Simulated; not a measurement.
# CBrF3 (P2_1/c): the dielectric response by several routes

Aim: the electronic dielectric constant of CBrF3 (P2_1/c) by perturbation theory, a sum over states and the RPA step of G0W0.

Main program and level: unnamed code; linear response on PBE, plane waves, PAW.

### 1. The structure

Symmetry: P2_1/c, No. 14, monoclinic system. The conventional cell has a = 7.962 Å, b = 5.853 Å, c = 8.146 Å, α = 90.00°, β = 111.72°, γ = 90.00°. Nearest to C lie 3 F at 1.34 Å and 1 Br at 1.95 Å. Nearest to Br lie 1 C at 1.95 Å. F has 1 C at 1.34 Å nearest. Nearest to F lie 1 C at 1.34 Å. Nearest to F lie 1 C at 1.34 Å. Farther neighbours and most contacts between anions are not listed.

Geometry: measured cell, ions relaxed with PBE. The runs that relaxed it are not among those shown.

### 2. Response to a homogeneous field

The response to a uniform field gives ε∞, a yardstick for the screening that GW builds on its mesh.

This step: dielectric response by perturbation theory, PBE, plane waves, PAW; PAW set soft_1.

The input, input.yaml:

```yaml
crystal:
  lattice:
    - [7.9616, 0.0, 0.0]
    - [0.0, 5.8533, 0.0]
    - [-3.0148630402, 0.0, 7.5675568613]
  atoms:
    - { symbol: C, position: [0.8019228836, 0.1087765861, 0.6875466131] }
    - { symbol: C, position: [0.1980771164, 0.6087765861, 0.8124533869] }
    - { symbol: C, position: [0.1980771164, 0.8912234139, 0.3124533869] }
    - { symbol: C, position: [0.8019228836, 0.3912234139, 0.1875466131] }
    - { symbol: Br, position: [0.6476672577, 0.8868198133, 0.741661624] }
    - { symbol: Br, position: [0.3523327423, 0.3868198133, 0.758338376] }
    - { symbol: Br, position: [0.3523327423, 0.1131801867, 0.258338376] }
    - { symbol: Br, position: [0.6476672577, 0.6131801867, 0.241661624] }
    - { symbol: F, position: [0.9620068759, 0.121725103, 0.8217929354] }
    - { symbol: F, position: [0.0379931241, 0.621725103, 0.6782070646] }
    - { symbol: F, position: [0.0379931241, 0.878274897, 0.1782070646] }
    - { symbol: F, position: [0.9620068759, 0.378274897, 0.3217929354] }
    - { symbol: F, position: [0.7241975736, 0.3156138772, 0.6613413935] }
    - { symbol: F, position: [0.2758024264, 0.8156138772, 0.8386586065] }
    - { symbol: F, position: [0.2758024264, 0.6843861228, 0.3386586065] }
    - { symbol: F, position: [0.7241975736, 0.1843861228, 0.1613413935] }
    - { symbol: F, position: [0.8298667462, 0.0478050269, 0.5413839642] }
    - { symbol: F, position: [0.1701332538, 0.5478050269, 0.9586160358] }
    - { symbol: F, position: [0.1701332538, 0.9521949731, 0.4586160358] }
    - { symbol: F, position: [0.8298667462, 0.4521949731, 0.0413839642] }
kpoints:
  mp_grid: { grid: [4, 4, 4] }
hamiltonian:
  xc: pbe
  pseudopotentials: { kind: paw, paw: { folder: soft_1 } }
scf:
  occupations: { method: fixed }
dielectric: {}
```

Run with:

```bash
> dft run input.yaml --threads 2 --pin off --max-ram 92160MiB --backend cuda --events-out ev --progress --plain --runs-dir out --devices 1 --max-vram 13GiB
```

Numbers of over 12 decimals in the logs are rounded to 6 here.

Log:

```text
GPUs: using 1 of 1 available (devices: 1).
Engine: dft, x86_64-unknown-linux-gnu
Pseudopotentials: kind: paw
Pseudopotential: C, paw, valence charge 4, recommended cutoff 420 eV (normal), soft_1/C.paw
Pseudopotential: Br, paw, valence charge 7, recommended cutoff 420 eV (normal), soft_1/Br.paw
Pseudopotential: F, paw, valence charge 7, recommended cutoff 420 eV (normal), soft_1/F.paw
Functional definition: PBE
  parameter kappa = 0.804
  parameter beta = 0.066725
  exchange = pbe_x(kappa = kappa, mu = beta*pi^2/3)
  correlation = pbe_c(beta = beta)
device memory: the entry about to start is reckoned to put 3.9 GiB on a device that reports 41.1 GiB free (of which the cap on the GPU budget leaves the run 13.0 GiB)
GPU FFT provider: cuFFT
GPU libraries: cuBLAS 13.8.2, cuFFT 12.4.0, cuSOLVER 12.3.4
Crystal: 20 atoms, lattice volume = 352.661 Å³
Basis set: ecut = 420 eV, 6897 PW (Γ), exchange–correlation on 108×80×120 points (8 copies of the dense FFT grid, shifted against one another)
Bands: 84, of which v1, the nominal top of the filled ones, is band 64 counted from 1 (63 counted from 0)
Symmetry: 4 space group operations
k-points: 36 of 64 (irreducible under 1 space group operation, time reversal used)
Non-local potential: C, projectors of the file, l = 0: 2, l = 1: 2, l = 2: 1
Non-local potential: Br, projectors of the file, l = 0: 2, l = 1: 2, l = 2: 2
Non-local potential: F, projectors of the file, l = 0: 2, l = 1: 2, l = 2: 1
PAW form: soft (Blöchl's): semilocal exchange-correlation on the pseudo side does not see the compensation charge
PAW one-centre angular grid: C, 110 points (default); XC on 64 Gauss nodes
PAW one-centre angular grid: Br, 110 points (default); XC on 64 Gauss nodes
PAW one-centre angular grid: F, 110 points (default); XC on 64 Gauss nodes
Initial density: superposition of atomic densities (chi_scale 0.1, normalization cell, long waves kept (reshape's long-wave potential 0.82 eV rms))
Initial wavefunctions: pseudopotential atomic-orbital guess
GPU buffer pool allocated for 129600 grid points (all kernels)
GPU transforms: local potential and band sums: pruned to the plane-wave sphere, on 54×40×60
Functional: x = pbe(κ = 0.804, μ = 0.219515), c = pbe(β = 0.066725)
SCF iter   1: F=—  HF=-21834.560992 eV  |F-HF|=—  |Δ(HF+E_count)|=         —  Δρ=6.67e-2  dr2=1.39e1  ethr=3.10e-3  ⟨swp⟩=5.0  Hψ=11163  notcnv=0  defer=619
preconditioner: auto → Resta (q_TF=auto, 2.304 Å⁻¹)  ε∞=2.7  [insulator: Δε(μ)=5.663 eV  Ē_g=16.984 eV  n_scr=66 (ndim 8)  ℏωp=22.4 eV  f_vac=0.154  ε∞_Penn≈2.7]
SCF iter   2: F=—  HF=-21830.786668 eV  |F-HF|=—  |Δ(HF+E_count)|=    3.77e0  Δρ=3.32e-2  dr2=2.42e0  ethr=3.10e-3  ⟨swp⟩=3.0  Hψ=5023  notcnv=0  defer=629
SCF iter   3: F=—  HF=-21830.146042 eV  |F-HF|=—  |Δ(HF+E_count)|=   6.41e-1  Δρ=9.47e-3  dr2=2.78e-1  ethr=1.89e-3  ⟨swp⟩=3.0  Hψ=5653  notcnv=0  defer=621
SCF iter   4: F=—  HF=-21830.086267 eV  |F-HF|=—  |Δ(HF+E_count)|=   5.98e-2  Δρ=3.52e-3  dr2=3.74e-2  ethr=2.17e-4  ⟨swp⟩=2.0  Hψ=4680  notcnv=0  defer=648
SCF iter   5: F=—  HF=-21830.082517 eV  |F-HF|=—  |Δ(HF+E_count)|=   3.75e-3  Δρ=1.22e-3  dr2=4.80e-3  ethr=2.92e-5  ⟨swp⟩=2.2  Hψ=5227  notcnv=0  defer=648
SCF iter   6: F=—  HF=-21830.083296 eV  |F-HF|=—  |Δ(HF+E_count)|=   7.79e-4  Δρ=2.68e-4  dr2=2.30e-4  ethr=3.75e-6  ⟨swp⟩=2.0  Hψ=4248  notcnv=0  defer=648
SCF iter   7: F=—  HF=-21830.083589 eV  |F-HF|=—  |Δ(HF+E_count)|=   2.92e-4  Δρ=1.52e-4  dr2=4.80e-5  ethr=1.80e-7  ⟨swp⟩=2.0  Hψ=4521  notcnv=0  defer=648
SCF iter   8: F=—  HF=-21830.083372 eV  |F-HF|=—  |Δ(HF+E_count)|=   2.17e-4  Δρ=4.30e-5  dr2=4.69e-6  ethr=3.75e-8  ⟨swp⟩=2.0  Hψ=4464  notcnv=0  defer=576
SCF iter   9: F=—  HF=-21830.083820 eV  |F-HF|=—  |Δ(HF+E_count)|=   4.48e-4  Δρ=6.53e-6  dr2=1.53e-7  ethr=3.66e-9  ⟨swp⟩=2.0  Hψ=4187  notcnv=0  defer=576
SCF iter  10: F=—  HF=-21830.083820 eV  |F-HF|=—  |Δ(HF+E_count)|=   2.36e-7  Δρ=1.52e-6  dr2=1.07e-8  ethr=1.20e-10  ⟨swp⟩=2.0  Hψ=4316  notcnv=0  defer=576
SCF iter  11: F=—  HF=-21830.083820 eV  |F-HF|=—  |Δ(HF+E_count)|=   2.02e-8  Δρ=5.25e-7  dr2=7.37e-10  ethr=8.34e-12  ⟨swp⟩=2.0  Hψ=4174  notcnv=0  defer=576
SCF iter  12: F=—  HF=-21830.083820 eV  |F-HF|=—  |Δ(HF+E_count)|=  4.66e-10  Δρ=4.55e-7  dr2=4.05e-10  ethr=1.00e-12  ⟨swp⟩=15.0  Hψ=15571  notcnv=0
SCF iter  13: F=-21830.083820 eV  HF=-21830.083820 eV  |F-HF|=1.82e-11  |Δ(HF+E_count)|=  5.09e-11  Δρ=9.34e-8  dr2=2.25e-11  ethr=1.00e-12  ⟨swp⟩=1.6  Hψ=7941  notcnv=0
SCF 1 converged in 13 iterations: F = -21830.083820 eV  dr2 = 2.25e-11
  greatest PAW one-centre occupation: 0.934 electrons in one spin orbital (limit 2), on the F atom at site 19 (counted from 0), in its partial waves of l = 0
the response reads at least the filled bands of the reference SCF and the lowest empty band at each k-point, and that SCF's band table does not vouch for those bands. The notice of the band table in this run's record says why
device memory: the entry about to start is reckoned to put 1.4 GiB on a device that reports 43.1 GiB free (of which the cap on the GPU budget leaves the run 12.7 GiB)
NSCF: frozen V_eff on 1 k-points
device memory: the entry about to start is reckoned to put 1.4 GiB on a device that reports 42.5 GiB free (of which the cap on the GPU budget leaves the run 12.7 GiB)
NSCF: frozen V_eff on 1 k-points
device memory: the entry about to start is reckoned to put 0.1 GiB (of the 0.4 GiB reckoned in all, the device holds 0.4 GiB already) on a device that reports 42.5 GiB free (of which the cap on the GPU budget leaves the run 12.7 GiB)
device memory: the entry about to start is reckoned to put 4.2 GiB (of the 4.5 GiB reckoned in all, the device holds 0.4 GiB already) on a device that reports 42.5 GiB free (of which the cap on the GPU budget leaves the run 12.7 GiB)
DFPT response loops at Γ: preconditioner auto → none (the input reference at scf.mixing.eps_inf says where Resta's filter doesn't serve); β = 0.50; Broyden in place of MSR1
SCF converged after 13 iterations
Free energy (F): -21830.083820 eV
Harris-Foulkes:  -21830.083820 eV  (|F-HF|=1.82e-11)
Internal energy: -21830.083820 eV  (E = F + TS)
E sigma→0 (E₀):  -21830.083820 eV
Fermi energy:    0.055430 eV
--- Per-component energies (eV) ---
  E_band       = -1148.266638
  E_kinetic    = 3226.601606
  E_local      = -12182.174535  (includes V_loc(G=0)·N_el)
  E_nonlocal   = 1341.151593
  E_hartree    = 4609.760303
  E_xc         = -1883.810617
  E_vxc        = -1831.712245  (∫ρ·V_xc dr)
  E_paw        = -12110.552801  (= ΣΔE_a)
  E_vpaw       = -921.662371  (= ΣTr[D̂ρ^β])
  E_aug_tail   = 0.008404  (compensation charges beyond the density's cutoff)
  E_ewald      = -4831.067773
  E_smearing   = -0.000000  (= −TS)
  E_closure    = -0.000000  (closes the sum)
  Σ components = -21830.083820   (vs F -21830.083820, Δ=0.00e0)
--- Band table (eV; the first three rows and the last of 36) ---
  k-point 0: bands = [... 60 lower, -0.1498, -0.0677, -0.0212, -0.0043, 4.9616, 5.2392, 5.4454, 5.5725, ... 16 higher]
  k-point 1: bands = [... 60 lower, -0.1134, -0.1029, -0.0718, 0.0206, 4.9895, 5.1835, 5.4964, 5.5749, ... 16 higher]
  k-point 2: bands = [... 60 lower, -0.1218, -0.1218, -0.0170, -0.0170, 5.0729, 5.0729, 5.5602, 5.5602, ... 16 higher]
  k-point 35: bands = [... 60 lower, -0.2237, -0.2237, -0.0637, -0.0637, 5.2536, 5.2536, 5.4068, 5.4068, ... 16 higher]
--- Dielectric response (ions clamped): 3 representative field directions + reference, on 36 of 64 k-points (Σ response iterations 33) ---
  k mesh reduced under 1 symmetry operation, with k and −k counted as one. Each operation leaves every solved perturbation unchanged. A smaller set is not considered because the run solves the response to a homogeneous field
  ε∞ (high-frequency dielectric tensor):
        2.254595    -0.000000    -0.048120
       -0.000000     2.231485     0.000000
       -0.048120     0.000000     2.054685
  Born effective charges Z* (e; rows j = field, columns β = displacement):
    site 0:
         2.67032    0.42131   -0.04515
         0.37107    2.37531   -0.08324
        -0.12606   -0.09738    2.09822
    site 1:
         2.67032   -0.42131   -0.04515
        -0.37107    2.37531    0.08324
        -0.12606    0.09738    2.09822
    site 2:
         2.67032    0.42131   -0.04515
         0.37107    2.37531   -0.08324
        -0.12606   -0.09738    2.09822
    site 3:
         2.67032   -0.42131   -0.04515
        -0.37107    2.37531    0.08324
        -0.12606    0.09738    2.09822
    site 4:
        -0.33541   -0.14374    0.08027
        -0.15130   -0.23563    0.05465
         0.08646    0.05221   -0.04466
    site 5:
        -0.33541    0.14374    0.08027
         0.15130   -0.23563   -0.05465
         0.08646   -0.05221   -0.04466
    site 6:
        -0.33541   -0.14374    0.08027
        -0.15130   -0.23563    0.05465
         0.08646    0.05221   -0.04466
    site 7:
        -0.33541    0.14374    0.08027
         0.15130   -0.23563   -0.05465
         0.08646   -0.05221   -0.04466
    site 8:
        -1.02209   -0.23289   -0.52288
        -0.24750   -0.42748   -0.10068
        -0.41774   -0.06198   -0.73469
    site 9:
        -1.02209    0.23289   -0.52288
         0.24750   -0.42748    0.10068
        -0.41774    0.06198   -0.73469
    site 10:
        -1.02209   -0.23289   -0.52288
        -0.24750   -0.42748   -0.10068
        -0.41774   -0.06198   -0.73469
    site 11:
        -1.02209    0.23289   -0.52288
         0.24750   -0.42748    0.10068
        -0.41774    0.06198   -0.73469
    site 12:
        -0.54205    0.08375    0.00074
[...]
site 13:
[...]
site 14:
[...]
site 15:
[...]
site 16:
        -0.77076   -0.01437    0.48702
        -0.04711   -0.42697   -0.06482
         0.46572   -0.09984   -0.96486
    site 17:
        -0.77076    0.01437    0.48702
         0.04711   -0.42697    0.06482
         0.46572    0.09984   -0.96486
    site 18:
        -0.77076   -0.01437    0.48702
        -0.04711   -0.42697   -0.06482
         0.46572   -0.09984   -0.96486
    site 19:
        -0.77076    0.01437    0.48702
         0.04711   -0.42697    0.06482
         0.46572    0.09984   -0.96486
  Z* charge neutrality: 2.106e-5 e pre-enforcement
  k-mesh period / interband length: 23.4 Å / 1.11 Å = 21.14 at k = (0.0000, 0.0000, 0.0000), direct gap 4.966 eV — 14 or more, which is no proof of convergence
```

Wall time 72 s (1 × NVIDIA H100 80GB HBM3 (shared by 6 runs) with 2 threads of AMD EPYC 7R13 (Zen 3), shared host); peak memory 3.7 GiB; 2 min of CPU time.

In the SCF lines HF is the Harris–Foulkes energy and dr2 the Hartree energy of the density residual, in eV; the loop may stop once dr2 is under the threshold and the program's other checks hold. Hψ counts applications of the Hamiltonian.

One over ε∞ averages 0.46, above the quarter of exact exchange in PBE0, which should therefore fall short.

High-frequency dielectric tensor:

```
 2.25  0.00 -0.05
 0.00  2.23  0.00
-0.05  0.00  2.05
```

Born effective charge (e), principal values of the symmetric part by kind of site:

| atom | atoms with these values | low | middle | high | mean |
| --- | --- | --- | --- | --- | --- |
| C1 | 4 | 2.06 | 2.12 | 2.96 | 2.38 |
| Br5 | 4 | -0.46 | -0.13 | -0.02 | -0.21 |
| F9 | 4 | -1.43 | -0.45 | -0.30 | -0.73 |
| F13 | 4 | -1.34 | -0.52 | -0.31 | -0.73 |
| F17 | 4 | -1.36 | -0.48 | -0.32 | -0.72 |

In full for F9:

```
-1.02 -0.23 -0.52
-0.25 -0.43 -0.10
-0.42 -0.06 -0.73
```

### 3. Independent-particle spectrum

The independent-particle spectrum shows where the oscillator strength lies, before excitons and local fields.

This step: independent-particle optics on PBE, plane waves, PAW; PAW set soft_1.

Edit input.yaml of step 2 so:

```diff
@@ -33,2 +33,4 @@
   occupations: { method: fixed }
-dielectric: {}
+  n_extra_bands: 241
+output:
+  optics: { e_range: [0, 25], de: 0.1, sigma: 0.2 }
```

Log:

```text
[...]
GPUs: using 1 of 1 available (devices: 1).
[...]
GPU FFT provider: cuFFT
GPU libraries: cuBLAS 13.8.2, cuFFT 12.4.0, cuSOLVER 12.3.4
Crystal: 20 atoms, lattice volume = 352.661 Å³
Basis set: ecut = 420 eV, 6897 PW (Γ)
Bands: 305, of which v1, the nominal top of the filled ones, is band 64 counted from 1 (63 counted from 0)
Symmetry: 4 space group operations
[...]
k-points: 30 of 64
[...]
GPU buffer pool allocated for 129600 grid points (all kernels)
[...]
SCF iter   1: F=—  HF=-21834.550280 eV  |F-HF|=—  |Δ(HF+E_count)|=         —  Δρ=6.67e-2  dr2=1.39e1  ethr=3.10e-3  ⟨swp⟩=4.5  Hψ=30236  notcnv=0  defer=7157
[...]
SCF iter  13: F=-21830.084434 eV  HF=-21830.084434 eV  |F-HF|=0.00e0  |Δ(HF+E_count)|=  1.09e-11  Δρ=3.39e-8  dr2=2.44e-12  ethr=1.00e-12  ⟨swp⟩=13.1  Hψ=75219  notcnv=0
SCF 1 converged in 13 iterations: F = -21830.084434 eV  dr2 = 2.44e-12
[...]
Optics k sum: 0 of 30 k-points
Optics k sum: 2 of 30 k-points
[...]
Optics k sum: 30 of 30 k-points
[...]
SCF converged after 13 iterations
Free energy (F): -21830.084434 eV
[...]
Internal energy: -21830.084434 eV  (E = F + TS)
E sigma→0 (E₀):  -21830.084434 eV
Fermi energy:    0.055449 eV
[...]
--- Band table (eV; the first three rows and the last of 30) ---
  k-point 0: bands = [... 60 lower, -0.1498, -0.0677, -0.0212, -0.0043, 4.9617, 5.2392, 5.4454, 5.5725, ... 237 higher]
  k-point 1: bands = [... 60 lower, -0.1133, -0.1029, -0.0718, 0.0206, 4.9895, 5.1835, 5.4963, 5.5749, ... 237 higher]
  k-point 2: bands = [... 60 lower, -0.1217, -0.1217, -0.0170, -0.0170, 5.0729, 5.0729, 5.5602, 5.5602, ... 237 higher]
  k-point 29: bands = [... 60 lower, -0.2237, -0.2237, -0.0637, -0.0637, 5.2536, 5.2536, 5.4068, 5.4068, ... 237 higher]
```

Elapsed: 2 min, on 1 × NVIDIA H100 80GB HBM3 (shared by 6 runs) with 2 threads; peak memory 6.2 GiB; 2.4 min of CPU time.

This step gave:

| Property | Result |
| --- | --- |
| ε∞ without local fields (xx, yy, zz) | 2.657, 2.634, 2.333 |
| electrons in the f-sum (xx, yy, zz) | 86.25, 86.30, 87.16 |
| bands in the explicit sum (the static value is completed to all bands) | 305 |

The sum gives ε∞ = 2.66, 2.63 and 2.33 without local fields.

The ε₂ has structure finer than the step of the table below, so its rows give means over 1 eV, whole bins alone (the curve runs from 0 to 25 eV). Peaks (eV: height): xx 5.9: 1.41, 7.7: 9.18, 9.2: 3.02, 12.1: 2.45; yy 5.6: 2.93, 7.9: 5.27, 9.1: 3.27, 12.1: 2.60; zz 8.8: 1.82, 11.0: 3.28, 13.6: 2.34, 16.1: 1.59, 17.1: 1.76.

Independent particles, no local fields, Gaussian width 0.2 eV. Table of ε₂ by photon energy; means over each step:

| photon energy (eV) | xx | yy | zz |
| --- | --- | --- | --- |
| 4 | 0 | 0 | 4.0e-6 |
| 5 | 0.441 | 0.424 | 0.170 |
| 6 | 0.811 | 1.16 | 0.134 |
| 7 | 1.10 | 1.32 | 0.250 |
| 8 | 4.35 | 3.17 | 1.26 |
| 9 | 2.60 | 2.74 | 1.63 |
| 10 | 1.60 | 1.50 | 1.76 |
| 11 | 1.76 | 1.50 | 3.06 |
| 12 | 2.31 | 2.48 | 2.49 |
| 13 | 1.65 | 1.75 | 1.90 |
| 14 | 1.25 | 1.46 | 1.83 |
| 15 | 0.976 | 1.02 | 1.07 |
| 16 | 1.09 | 1.25 | 1.39 |
| 17 | 1.52 | 1.35 | 1.48 |
| 18 | 0.953 | 0.940 | 1.07 |
| 19 | 0.968 | 1.01 | 1.22 |
| 20 | 0.696 | 0.742 | 0.833 |
| 21 | 0.498 | 0.610 | 0.674 |
| 22 | 0.456 | 0.474 | 0.575 |
| 23 | 0.422 | 0.429 | 0.528 |
| 24 | 0.400 | 0.390 | 0.473 |

(Part 1 of 2 ends here.)

[Paths, hosts, dates, memory and timing lines, banners, echoed tables and standing remarks are left out of the program output.]

[Logs are printed without paths, hosts, clocks, repeated set-up lines and the standing remarks that a program may print on its own settings, such as how far it seeks lower states.]

[Runs of the session that timed out or met a known fault of the program may be left out.]

[Cells called generated may have been cut or substituted from an entry of the Crystallography Open Database or the Materials Project.]

[Hosts, paths, dates, database ids (printed as entryN), source tags and the programs' standing remarks are cut or masked in the printed files.]
